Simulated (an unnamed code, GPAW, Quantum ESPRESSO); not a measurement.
# Angle-resolved view of monolayer H-WS2, part 7 of 9

How far below the vacuum do the levels of monolayer H-WS2 lie, and where along the normal do they sit?

What experiments report for this system:
- Spin–orbit splitting, valence band splitting at K: 0.42 eV (k-resolved PEEM (microARPES), EDC fits; transferred single layer on hBN flake, annealed in UHV). “Imaging microscopic electronic contrasts at the interface of single-layer WS2 with oxide and boron nitride substrates”, 2019, arxiv:1903.10400.
- Band energy, valence band maximum at K above the local valence band maximum at Gamma: 0.2 eV (k-resolved PEEM (microARPES), EDC fits; transferred single layer; same offset found on SiO2, TiO2 and hBN; one value quoted for all three substrates (hBN, SiO2, TiO2); bands strongly broadened on the oxides). “Imaging microscopic electronic contrasts at the interface of single-layer WS2 with oxide and boron nitride substrates”, 2019, arxiv:1903.10400.
- Band energy, valence band top at K above that at Gamma, twist angle 16 deg: 0.25 eV (nano-ARPES; CVD monolayer flake 3 transferred onto epitaxial graphene; 70 K; Strained flake on graphene; this energy difference is strain sensitive and was used to determine the strain from DFT). “Strain and Spin-Orbit Coupling Engineering in Twisted WS2/Graphene Heterobilayer”, 2021, pmc:8625993.

unnamed code, Quantum ESPRESSO 7.5 and GPAW 26.7.0; DFT, PBEsol, plane-wave PAW, default files, scalar-relativistic (the session's first sound run).

So far, gap on the k-mesh (eV): step 3 (relaxation, PBEsol) 1.71; step 4 (layer-resolved bands, DOS and potential, PBEsol) 1.71; step 5 (with spin–orbit coupling, PBEsol spin-orbit) 1.51; step 6 (Quantum ESPRESSO: self-consistent run) 1.72.

## Step 10: The same cell in GPAW

This step: DFT, PBEsol, PAW datasets of GPAW, plane waves, scalar-relativistic (GPAW 26.7.0).

GPAW, with its own PAW datasets and plane waves, is a further check on the main run's cell.

File run.py:

```python
import json
import numpy as np
from ase import Atoms
from ase.parallel import paropen
from gpaw import GPAW, PW, FermiDirac, Mixer, MixerDif, setup_paths

setup_paths.insert(0, '.')
atoms = Atoms(['S', 'W', 'S'],
              cell=[[3.182954, 0.0, 0.0], [-1.591477, 2.756519, 0.0], [0.0, 0.0, 18.119147]],
              scaled_positions=[[0.333333, 0.666667, 0.585593], [-0.0, 0.0, 0.499995], [0.333333, 0.666667, 0.414398]],
              pbc=(True, True, True))
params = dict(mode=PW(420),
              xc='PBEsol',
              kpts={'size': (12, 12, 1), 'gamma': True},
              occupations=FermiDirac(0.02),
              nbands=-8,
              maxiter=200,
              txt='gs.txt',
              mixer=Mixer(0.05, 8, 80))
atoms.calc = calc = GPAW(**params)
atoms.get_potential_energy()
ef = calc.get_fermi_level()
nk, ns = len(calc.get_ibz_k_points()), calc.get_number_of_spins()
out = dict(free=atoms.get_potential_energy(force_consistent=True), ef=ef, nel=calc.get_number_of_electrons(), cell=atoms.cell[:], frac=atoms.get_scaled_positions(wrap=False),
           eig=[[calc.get_eigenvalues(k, s) for k in range(nk)] for s in range(ns)], forces=atoms.get_forces(apply_constraint=False))
out['v'] = calc.get_electrostatic_potential().mean(axis=(0, 1))
out['site_potential'] = calc.get_atomic_electrostatic_potentials()
dos = calc.dos(shift_fermi_level=False)
e = ef + np.arange(-30, 12, 0.05)
out['e'], out['dos'] = e - ef, dos.raw_dos(e, width=0.12)
kpts = [[0.333333, 0.333333, 0.0], [0.316667, 0.316667, 0.0], [0.3, 0.3, 0.0], [0.283333, 0.283333, 0.0], ..., [0.35, 0.3, 0.0]]  # list cut here
bands = calc.fixed_density(kpts=kpts, symmetry='off', txt='bands.txt', convergence={'bands': -2})
out['band_e'] = [[bands.get_eigenvalues(k, s) for k in range(len(kpts))] for s in range(ns)]
bands.write('bands.gpw', mode='all')
with paropen('out.json', 'w') as f:
    json.dump(out, f, default=lambda a: a.tolist())
```

Launch:

```console
$ gpaw-setup -f PBEsol S > setup.log
$ gpaw-setup -f PBEsol W > setup.log
$ OMP_NUM_THREADS=1 mpirun -n 4 gpaw python run.py > run.log
```

Numbers of over 12 decimals in the logs are rounded to 6 here.

The log of the run:

```text
__  _  _
 | _ |_)|_||  |
 |__||  | ||/\| - 26.7.0

units:  Angstrom and eV
cores:  4
OpenMP: True

Versions:

Paths:

Git-hashes:

OMP_NUM_THREADS: 1

Environment variables:
  GPAW_CPUPY:          False
  GPAW_DEBUG:          False
  GPAW_MPI_BACKEND:    cgpaw
  GPAW_MPI_OPTIONS:    None
  GPAW_NO_C_EXTENSION: False
  GPAW_NO_GPU_MPI:     False
  GPAW_TRACE:          False
  GPAW_USE_GPUS:       False

Input parameters:
  mode=PW(ecut=420.0),
  kpts=MonkhorstPack(size=(12, 12, 1), gamma=True),
  maxiter=200,
  mixer=Pulay(name='pulay', nmaxold=8, beta=0.05, weight=80, sigma=0.015, g_ss=None),
  nbands=-8,
  occupations=Occupations(name='fermi-dirac', width=0.02, fixmagmom=False),
  xc=XC(name='PBEsol')

Diagonalizing LCAO Hamiltonian
Converting LCAO to pw mode

         S

       W
         S

Atoms  # Å, Bohr magnetons
|   | symbol |         x |        y |         z |    initial magnetic moments |
|---|--------|-----------|----------|-----------|-----------------------------|
| 0 |      S | -0.000002 | 1.837680 | 10.610446 | ( 0.0000,  0.0000,  0.0000) |
| 1 |      W |  0.000000 | 0.000000 |  9.059483 | ( 0.0000,  0.0000,  0.0000) |
| 2 |      S | -0.000002 | 1.837680 |  7.508538 | ( 0.0000,  0.0000,  0.0000) |

Unit cell  # Å
| periodic |         x |        y |         z |   lengths |     angles |
|----------|-----------|----------|-----------|-----------|------------|
|      yes |  3.182954 | 0.000000 |  0.000000 |  3.182954 |  90.000000 |
|      yes | -1.591477 | 2.756519 |  0.000000 |  3.182954 |  90.000000 |
|      yes |  0.000000 | 0.000000 | 18.119147 | 18.119147 | 120.000000 |

Number of symmetries: 1
Symmetry operations  # r_c * U_cc + t_c -> r_c
|   | kind |            matrix            |
|---|------|------------------------------|
| 0 |  E   |  1, 0, 0,  0, 1, 0,  0, 0, 1 |

BZ-sampling:
  Number of BZ points: 144
  Number of IBZ points: 74

  Monkhorst-Pack size: [12, 12, 1]
  Monkhorst-Pack shift: [0.041667, 0.041667, 0.0]

K-points  # in reciprocal-cell coordinates
|     |                                coordinates |     weight |
|-----|--------------------------------------------|------------|
|   0 | ( -0.00000000,  -0.00000000,   0.00000000) | 0.00694444 |
|   1 | ( -0.00000000,   0.08333333,   0.00000000) | 0.01388889 |
|   2 | ( -0.00000000,   0.16666667,   0.00000000) | 0.01388889 |
|   3 | ( -0.00000000,   0.25000000,   0.00000000) | 0.01388889 |
|   4 | ( -0.00000000,   0.33333333,   0.00000000) | 0.01388889 |
|   5 | ( -0.00000000,   0.41666667,   0.00000000) | 0.01388889 |
|   6 | ( -0.00000000,   0.50000000,   0.00000000) | 0.00694444 |
|   7 | (  0.08333333,  -0.41666667,   0.00000000) | 0.01388889 |
|   8 | (  0.08333333,  -0.33333333,   0.00000000) | 0.01388889 |
|   9 | (  0.08333333,  -0.25000000,   0.00000000) | 0.01388889 |
| ... |                                            |            |
|  73 | (  0.50000000,   0.50000000,   0.00000000) | 0.00694444 |

Plane wave coefficients: 3127
Cutoff: 420.0 eV

Spin-components: 1 (collinear spins)
Bands:           21
Projectors:      16
Spin-degeneracy: 2
Datatype:        complex128

  Storage: CPU
  Wave functions: 77_600_544 bytes (19_400_136 per core)
  Projectors: 84_991_072 bytes (21_247_768 per core)

Parallelization:
  kpt:    4
  domain: 1
  band:   1

Density:
  Valence electrons: 26.0
  Components: 1
  Grid points: [16 16 90]
  Charge: 0.0  # |e|

Potential:
  Grid points: [16 16 90]

species:
  S:
    name:    Sulfur
    Z:       16.0
    valence: 6
    core:    10
    charge:  0.0  # [|e|]
    compensation charges:
      type: gauss
      rc: 0.24  # [Å]
      lmax: 2
    cutoffs:
      filter: 1.77  # [Å]
      core: 1.66  # [Å]
    projectors
    | kind |    occ | energy [eV] | rcut [Å] |
    |------|--------|-------------|----------|
    |   3s |  2.000 |     -17.192 |    0.974 |
    |   3p |  4.000 |      -6.978 |    0.979 |
    |    s |        |      10.020 |    0.974 |
    |    p |        |      20.234 |    0.979 |
    |    d |        |       0.000 |    0.900 |

    Using partial waves for S as LCAO basis

  W:
    name:    Tungsten
    Z:       74.0
    valence: 14
    core:    60
    charge:  0.0  # [|e|]
    compensation charges:
      type: gauss
      rc: 0.40  # [Å]
      lmax: 2
    cutoffs:
      filter: 2.36  # [Å]
      core: 3.02  # [Å]
    projectors
    | kind |    occ | energy [eV] | rcut [Å] |
    |------|--------|-------------|----------|
    |   5s |  2.000 |     -78.864 |    1.344 |
    |   6s |  2.000 |      -5.730 |    1.344 |
    |   5p |  6.000 |     -43.252 |    1.355 |
    |   6p |  0.000 |      -1.338 |    1.355 |
    |   5d |  4.000 |      -4.526 |    1.228 |
    |    d |        |      22.686 |    1.228 |

    Using partial waves for W as LCAO basis

Reference energy: -460323.169833  # eV

eigensolver:
  PPCG
  Converge bands: occupied
  niter=2

density mixing:
  Pulay-Mixer
  Linear mixing parameters: 0.05
  Old densities: 8
  Fourier metric: weight=80, sigma=0.015

occupation numbers:
  Fermi-Dirac:
    width: 0.0200  # eV

poisson solver:
  ecut: 3360.0  # eV

xc functional:
  name: PBEsol with 2 nearest neighbor stencil

convergence criteria:
- Maximum [total energy] change in last 3 cyles: 0.0005 eV / valence electron
- Maximum integral of absolute [dens]ity change: 0.0001 electrons / valence electron
- Maximum integral of absolute [eigenst]ate change: 4e-08 eV^2 / valence electron
maximum number of iterations: 200

SCF iterations
|iter     |      energy | eigst |  dens |
|---------|-------------|-------|-------|
|iter:   1|  -24.137017 | +0.19 |       |
|iter:   2|  -24.102247 | -1.39 | -1.18 |
|iter:   3|  -23.827753 | -1.62 | -1.22 |
|iter:   4|  -23.812695 | -2.81 | -1.51 |
|iter:   5|  -23.802800 | -2.46 | -1.57 |
|iter:   6|  -23.798154 | -2.98 | -1.83 |
|iter:   7|  -23.798331c| -4.21 | -2.65 |
|iter:   8|  -23.798383c| -4.49 | -2.74 |
|iter:   9|  -23.798368c| -5.00 | -3.26 |
|iter:  10|  -23.798370c| -5.60 | -3.70 |
|iter:  11|  -23.798369c| -6.00 | -3.93 |
|iter:  12|  -23.798369c| -6.47 | -4.43c|
|iter:  13|  -23.798369c| -6.88 | -4.62c|
|iter:  14|  -23.798369c| -7.24 | -5.26c|
|iter:  15|  -23.798369c| -7.58c| -5.45c|

Converged in 15 steps
Energy contributions relative to reference atoms: (reference = -460323.169833)

Energy contributions:
  Kinetic:          13.583247
  Coulomb:         -15.887940
  Zero:              0.037671
  External:          0.000000
  Xc:              -21.531347
  Entropy:           0.000000
  Spinorbit:         0.000000
  ----------------------------
  Free energy:     -23.798369
  Extrapolated:    -23.798369

dipole moment: (-9.439300, -8.249742, 0.000022)  # |e|*Ang

Fermi level: -0.215
Eigenvalues  # (at kpt = [-0.000, -0.000, 0.000])
| band index |      eig [eV] | occ [0-2] |
|------------|---------------|-----------|
|          0 |       -74.893 |     2.000 |
|        ... |               |           |
|          5 |       -14.214 |     2.000 |
|          6 |        -7.500 |     2.000 |
|          7 |        -4.089 |     2.000 |
|          8 |        -4.089 |     2.000 |
|          9 |        -3.173 |     2.000 |
|         10 |        -2.813 |     2.000 |
|         11 |        -2.813 |     2.000 |
|         12 |        -1.109 |     2.000 |
|         13 |         1.753 |     0.000 |
|         14 |         1.753 |     0.000 |
|         15 |         1.984 |     0.000 |
|         16 |         1.984 |     0.000 |
|         17 |         3.872 |     0.000 |
|         18 |         4.441 |     0.000 |
|         19 |         4.449 |     0.000 |
|         20 |         5.413 |     0.000 |

Gap: 1.711 eV
Transition (v -> c):
  (s=0, k=0, n=12, [-0.00, -0.00, 0.00]) -> (s=0, k=52, n=13, [0.33, 0.33, 0.00])
Direct/indirect transitions are different
Direct gap: 1.762 eV
Transition at: (s=0, k=52, n=12, [0.33, 0.33, 0.00])

Forces  # eV/Ang
|        x |        y |        z |
|----------|----------|----------|
|  0.00001 | -0.00000 |  0.05621 |  # S    0
| -0.00003 |  0.00002 |  0.00029 |  # W    1
|  0.00001 | -0.00001 | -0.05652 |  # S    2

```

This step gave:

* free energy: -23.80 eV
* Fermi energy: -0.2150 eV
* gap on the k-mesh: 1.711 eV
* ionisation potential, upper face: 5.756 eV
* upper vacuum level less the lowest empty level (Kohn–Sham affinity): 4.045 eV
* ionisation potential, lower face: 5.756 eV

A(k,E), total over k along the path and E. Zero: valence-band maximum.

Ten even steps from '0' (0.0 eV⁻¹) to '9' (5.7 eV⁻¹), each cell a mean:
```
000003200000000000022233222000
220000021000000002310233342022
244310001200000220022100113532
000245321279997422201234410000
001320247742114565654311122100
131013320000000000000000000121
100000000000000000000000000001
000000000000000000000000000000
000000000000000000000000000000
221000001222222210000000000232
001322222000000012100001232000
000002332321012221233453100000
001221000025653102354311320000
221001222323232344100111132232
000021012554544512210000002000
224522332121012121012233333532
233211211200000121200000000022
331136231000000002354333323323
000120000000000000001222200000
344322222000000012320000022333
211100001221012210012100012222
000000000001110000000123220000
```
Columns: k along the path (Å⁻¹) from 0 to 3.11; rows upwards: E (eV) from -6.81 to 4.87.

Peaks of A(k,E) at the labelled points: for each region the eleven nearest the zero at most, each over 6 % of that point's highest, and the highest may be left out; weight and spread sum the levels within three half widths or 0.3 eV, so near peaks share levels. Peaks of the spectral function, the first 40 of 80 rows:

| point | weight on | E (eV) | A (1/eV) | weight near the peak | rms spread of levels (eV) |
| --- | --- | --- | --- | --- | --- |
| K | total | -5.85 | 6.284 | 1 | 0 |
| K | total | -5.43 | 6.299 | 1 | 0 |
| K | total | -4.57 | 6.406 | 1 | 0 |
| K | total | -3.93 | 6.46 | 1 | 0 |
| K | total | -3.27 | 6.403 | 1 | 0 |
| K | total | -2.33 | 6.256 | 1 | 0 |
| K | total | -0.05 | 6.291 | 1 | 0 |
| K | total | 1.71 | 6.351 | 1 | 0 |
| K | total | 3.37 | 6.404 | 1 | 0 |
| K | total | 4.07 | 6.408 | 1 | 0 |
| K | top | -5.85 | 1.613 | 0.256 | 0 |
| K | top | -5.43 | 1.963 | 0.312 | 0 |
| K | top | -4.57 | 1.814 | 0.283 | 0 |
| K | top | -3.93 | 1.844 | 0.285 | 0 |
| K | top | -3.27 | 2.556 | 0.4 | 0 |
| K | top | -2.33 | 1.982 | 0.317 | 0 |
| K | top | -0.05 | 0.818 | 0.13 | 0 |
| K | top | 1.71 | 0.325 | 0.051 | 0 |
| K | top | 3.37 | 1.991 | 0.312 | 0 |
| K | top | 4.07 | 1.048 | 0.163 | 0 |
| K | middle | -5.85 | 0.809 | 0.129 | 0 |
| K | middle | -5.43 | 0.371 | 0.057 | 0 |
| K | middle | -4.57 | 1.078 | 0.168 | 0 |
| K | middle | -3.93 | 1.861 | 0.291 | 0 |
| K | middle | -2.33 | 0.798 | 0.127 | 0 |
| K | middle | -0.05 | 3.709 | 0.59 | 0 |
| K | middle | 1.71 | 3.873 | 0.611 | 0 |
| K | middle | 3.37 | 1.308 | 0.202 | 0 |
| K | middle | 4.07 | 3.11 | 0.487 | 0 |
| Γ | total | -6.39 | 6.319 | 1 | 0 |
| Γ | total | -2.99 | 12.57 | 2 | 0 |
| Γ | total | -2.07 | 6.642 | 1 | 0 |
| Γ | total | -1.71 | 12.87 | 2 | 0 |
| Γ | total | -0.01 | 6.31 | 1 | 0 |
| Γ | total | 2.85 | 12.95 | 4 | 0.116 |
| Γ | total | 3.09 | 13.31 | 4 | 0.116 |
| Γ | top | -6.39 | 1.53 | 0.242 | 0 |
| Γ | top | -2.99 | 1.733 | 0.275 | 0 |
| Γ | top | -2.07 | 2.073 | 0.316 | 0 |
| Γ | top | -1.71 | 2.905 | 0.45 | 0 |

From the valence-band maximum. Planar mean, electrostatic potential against z:

z (Å), planar mean, electrostatic potential (eV) and a bar from the least value:
```
        0        5.8 ##############################
        1        5.8 ##############################
        2        5.8 ##############################
        3        5.8 ##############################
        4        5.8 ##############################
        5        5.7 ##############################
        6        5.3 ##############################
        7       -4.0 ####################
        8       -8.0 ################
        9      -23.0 
       10       -6.7 #################
       11       -7.6 ################
       12        5.1 #############################
       13        5.7 ##############################
       14        5.8 ##############################
       15        5.8 ##############################
       16        5.8 ##############################
       17        5.8 ##############################
       18        5.8 ##############################
```

The DOS has structure finer than the step of the table below, so its rows give means over 1 eV, whole bins alone (the curve runs from -16.1 to 5.24 eV). Peaks (eV: height): -12.5: 4.47, -5.7: 3.36, -4.4: 4.95, -3.5: 4.96, -2.1: 4.46, 2.7: 5.82, 3.2: 3.81.

Table of DOS by E, zero at the valence-band maximum; means over each step:

| E (eV) | DOS (states/eV/cell) |
| --- | --- |
| -15 | 0.144 |
| -14 | 0.563 |
| -13 | 2.19 |
| -12 | 1.10 |
| -11 | 0 |
| -10 | 0 |
| -9 | 0 |
| -8 | 0 |
| -7 | 0.0742 |
| -6 | 2.00 |
| -5 | 1.70 |
| -4 | 2.60 |
| -3 | 2.27 |
| -2 | 2.72 |
| -1 | 2.12 |
| 0 | 0.516 |
| 1 | 6.5e-4 |
| 2 | 1.35 |
| 3 | 3.69 |
| 4 | 1.69 |

Levels are drawn here with a half width of 0.05 eV, so heights of A(k,E) don't compare between steps with other widths.

(Continued in part 8 of 9.)

[Logs are printed without paths, hosts, clocks, repeated set-up lines and the standing remarks that a program may print on its own settings, such as how far it seeks lower states.]

[Hosts, paths, dates, database ids (printed as entryN), source tags and the programs' standing remarks are cut or masked in the printed files.]

[Maps of the electrostatic potential energy from the unnamed code leave out the sawtooth potential of an applied field or a dipole correction, so their vacuum need not be flat; work functions include it.]
